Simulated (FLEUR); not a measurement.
# Collinear magnetic orders of NaCrO2 with FLEUR, part 2 of 2

Does NaCrO2 prefer parallel or opposed moments?

FLEUR MaX-R8.1; PBEsol; all-electron FLAPW, Dirac cores, scalar-relativistic bands.

So far, largest spin moment in the muffin-tin sphere (μB): step 2 (start 1: ferro +) 2.82; step 3 (run 2 (antiferro q=(1/2,1/2,1/2) +-)) 2.82; step 4 (order 3, typed as antiferro q=(0,0,1/2) +-) 2.70.

## 5. Run 4 (no spin polarisation)

A spinless run gives the zero against which the gain from the moments is read.

The k list default-1 (kpts.xml, not shown) is a Γ-centred 8×8×8 mesh.

inp.xml

```
<?xml version="1.0" encoding="UTF-8" standalone="no"?>
<fleurInput fleurInputVersion="0.39">
   <comment>
      NaCrO2
   </comment>
   <calculationSetup>
      <cutoffs Kmax="4.4" Gmax="13.2" GmaxXC="13.2" numbands="0"/>
      <scfLoop itmax="130" minDistance="0.00002" maxIterBroyd="15" imix="Anderson" alpha="0.05" precondParam="0.0" spinf="2.0" sdNocoIR="T"/>
      <coreElectrons ctail="T" frcor="F" kcrel="0" coretail_lmax="0"/>
      <xcFunctional name="PBEs" relativisticCorrections="F"/>
      <magnetism jspins="1"/>
      <soc l_soc="F" theta="0.0" phi="0.0" spav="F"/>
      <expertModes spex="0" secvar="F"/>
      <geometryOptimization l_f="F" forcealpha="1.0" forcemix="BFGS" epsdisp="0.00001" epsforce="0.00001"/>
      <ldaU l_linMix="F" mixParam="0.05" spinf="1.0"/>
   </calculationSetup>
   <cell>
      <bzIntegration valenceElectrons="35.0" mode="hist" fermiSmearingEnergy="0.00293995">
         <kPointListSelection listName="default-1"/>
         <xi:include xmlns:xi="http://www.w3.org/2001/XInclude" href="kpts.xml"> </xi:include>
      </bzIntegration>
      <xi:include xmlns:xi="http://www.w3.org/2001/XInclude" href="sym.xml"> </xi:include>
      <bulkLattice scale="1.0">
         <bravaisMatrix>
            <row-1>    2.8086057184956266     1.6215492676149814    10.0567444898962783</row-1>
            <row-2>   -2.8086057184956266     1.6215492676149814    10.0567444898962783</row-2>
            <row-3>    0.0000000000000000    -3.2430985352299628    10.0567444898962783</row-3>
         </bravaisMatrix>
      </bulkLattice>
   </cell>
   <atomSpecies>
      <species name="Sodium (Na)" element="Na" atomicNumber="11">
         <mtSphere radius="2.8" gridPoints="925" logIncrement="0.012"/>
         <atomicCutoffs lmax="10" lnonsphr="8"/>
         <electronConfig flipSpins="F">
            <coreConfig>(1s1/2)</coreConfig>
            <valenceConfig>(2s1/2) (2p1/2) (2p3/2) (3s1/2)</valenceConfig>
            <stateOccupation state="(3s1/2)" spinUp="0.500000" spinDown="0.500000"/>
         </electronConfig>
         <energyParameters s="3" p="3" d="3" f="4"/>
         <lo type="SCLO" l="0" n="2" eDeriv="0"/>
         <lo type="SCLO" l="1" n="2" eDeriv="0"/>
      </species>
      <species name="Chromium (Cr)" element="Cr" atomicNumber="24">
         <mtSphere radius="2.37" gridPoints="783" logIncrement="0.015"/>
         <atomicCutoffs lmax="8" lnonsphr="6"/>
         <electronConfig flipSpins="F">
            <coreConfig>(1s1/2) (2s1/2) (2p1/2) (2p3/2)</coreConfig>
            <valenceConfig>(3s1/2) (3p1/2) (3p3/2) (4s1/2) (3d3/2) (3d5/2)</valenceConfig>
            <stateOccupation state="(4s1/2)" spinUp="0.500000" spinDown="0.500000"/>
            <stateOccupation state="(3d3/2)" spinUp="1.000000" spinDown="1.000000"/>
            <stateOccupation state="(3d5/2)" spinUp="1.500000" spinDown="1.500000"/>
         </electronConfig>
         <energyParameters s="4" p="4" d="3" f="4"/>
         <lo type="SCLO" l="0" n="3" eDeriv="0"/>
         <lo type="SCLO" l="1" n="3" eDeriv="0"/>
      </species>
      <species name="Oxygen (O)" element="O" atomicNumber="8">
         <mtSphere radius="1.34" gridPoints="443" logIncrement="0.024"/>
         <atomicCutoffs lmax="6" lnonsphr="4"/>
         <electronConfig flipSpins="F">
            <coreConfig>(1s1/2)</coreConfig>
            <valenceConfig>(2s1/2) (2p1/2) (2p3/2)</valenceConfig>
            <stateOccupation state="(2p1/2)" spinUp="0.666667" spinDown="0.666667"/>
            <stateOccupation state="(2p3/2)" spinUp="1.333333" spinDown="1.333333"/>
         </electronConfig>
         <energyParameters s="2" p="2" d="3" f="4"/>
      </species>
   </atomSpecies>
   <atomGroups>
      <atomGroup species="Sodium (Na)">
         <relPos label="                   1">1.000/2.000 1.000/2.000 1.000/2.000</relPos>
         <force calculate="T" relaxXYZ="TTT"/>
      </atomGroup>
      <atomGroup species="Chromium (Cr)">
         <relPos label="                   2">.0000000000 .0000000000 .0000000000</relPos>
         <force calculate="T" relaxXYZ="TTT"/>
      </atomGroup>
      <atomGroup species="Oxygen (O)">
         <relPos label="                   3">.2671962800 .2671962800 .2671962800</relPos>
         <relPos label="                   4">-.2671962800 -.2671962800 -.2671962800</relPos>
         <force calculate="T" relaxXYZ="TTT"/>
      </atomGroup>
   </atomGroups>
   <output dos="F" band="F" slice="F">
      <bandDOS minEnergy="-.5*Htr" maxEnergy="0.5*Htr" sigma="0.015" storeEVData="T"/>
      <plotting iplot="0" polar="F">
         <plot TwoD="T" vec1="  1.0  0.0  0.0" vec2="  0.0  1.0  0.0" vec3="  0.0  0.0  1.0" zero="  0.0  0.0  0.0" file="plot"/>
      </plotting>
      <moessbauerParams electricFieldGradient="F" isomerShift="F" coreHyperfine="F" valenceHyperfine="F"/>
   </output>
</fleurInput>
```

crystal.txt

```
NaCrO2
&input film=F cartesian=F /
1.48625014066  0.85808691879  5.32180000000
-1.48625014066  0.85808691879  5.32180000000
0.00000000000  -1.71617383758  5.32180000000
1.8897261246
1.0 1.0 1.0

4
11 0.50000000000  0.50000000000  0.50000000000
24 0.00000000000  0.00000000000  0.00000000000
8 0.26719628000  0.26719628000  0.26719628000
8 0.73280372000  0.73280372000  0.73280372000

&kpt div1=8 div2=8 div3=8 gamma=T /
```

The run is started by

```bash
OMP_NUM_THREADS=1 inpgen -f crystal.txt > inpgen.log  # inp.xml is then edited as shown
OMP_NUM_THREADS=1 mpirun -n 4 fleur_MPI > fleur.log
```

Elapsed: 49 s, on 4 MPI ranks of Arm Neoverse V1, shared host; peak memory 0.26 GiB; 3.2 min of CPU time.

Numbers from this step:

```
free energy                                                       : -37061.5445 eV
program's band gap on this mesh (in a metal only a level spacing) : 0.03903 eV
final state                                                       : non-magnetic (no spin polarisation)
```

It lies 1038 meV a seeded atom over the first start.

## 6. The states side by side

Free energies are divided by the number of seeded atoms, so that cells of unlike size compare. Wavevectors q in the names are fractions of the primitive cell's reciprocal vectors.

Orders:

```csv
start,final state,typed order kept,energy over the lowest (meV a seeded atom),largest sphere moment (μB),net moment (μB a primitive cell),mesh matched,CPU time (s)
ferro +,ferromagnetic,yes,65.35,2.823,3,yes,326.5
"antiferro q=(1/2,1/2,1/2) +-",antiferromagnetic,yes,65.26,2.821,0,yes,2904
"antiferro q=(0,0,1/2) +-",antiferromagnetic,yes,0,2.696,0,yes,1917
no spin polarisation,non-magnetic,-,1104,0,0,yes,194.2
```

## 7. Summary of results

| Property | Result |
| --- | --- |
| lowest state found | antiferromagnetic (typed antiferro q=(0,0,1/2) +-) |
| largest site spin moment | 2.70 μB |
| next finished state | antiferromagnetic, 65.3 meV a seeded atom higher |
| energy gained by spin polarisation | 1104 meV a seeded atom |

What this shows: The lowest state found is antiferromagnetic, reached from the start antiferro q=(0,0,1/2) +-, with moments up to 2.70 μB. The next finished state costs 65 meV a seeded atom. Forming the largest moments gains far more than ordering them, so they should outlast the ordering temperature. This is the lowest of 4 finished starts, no proof of the ground state.

[Logs and program files are shortened in this print: banners, set-up blocks, solver, clock and traceback lines can be left out without a mark of their own.]

[Logs are printed without paths, hosts, clocks, repeated set-up lines and the standing remarks that a program may print on its own settings, such as how far it seeks lower states.]

[Hosts, paths, dates, database ids (printed as entryN), source tags and the programs' standing remarks are cut or masked in the printed files.]

[Where a cell is said to come from a database of computed structures, the database is the Materials Project.]
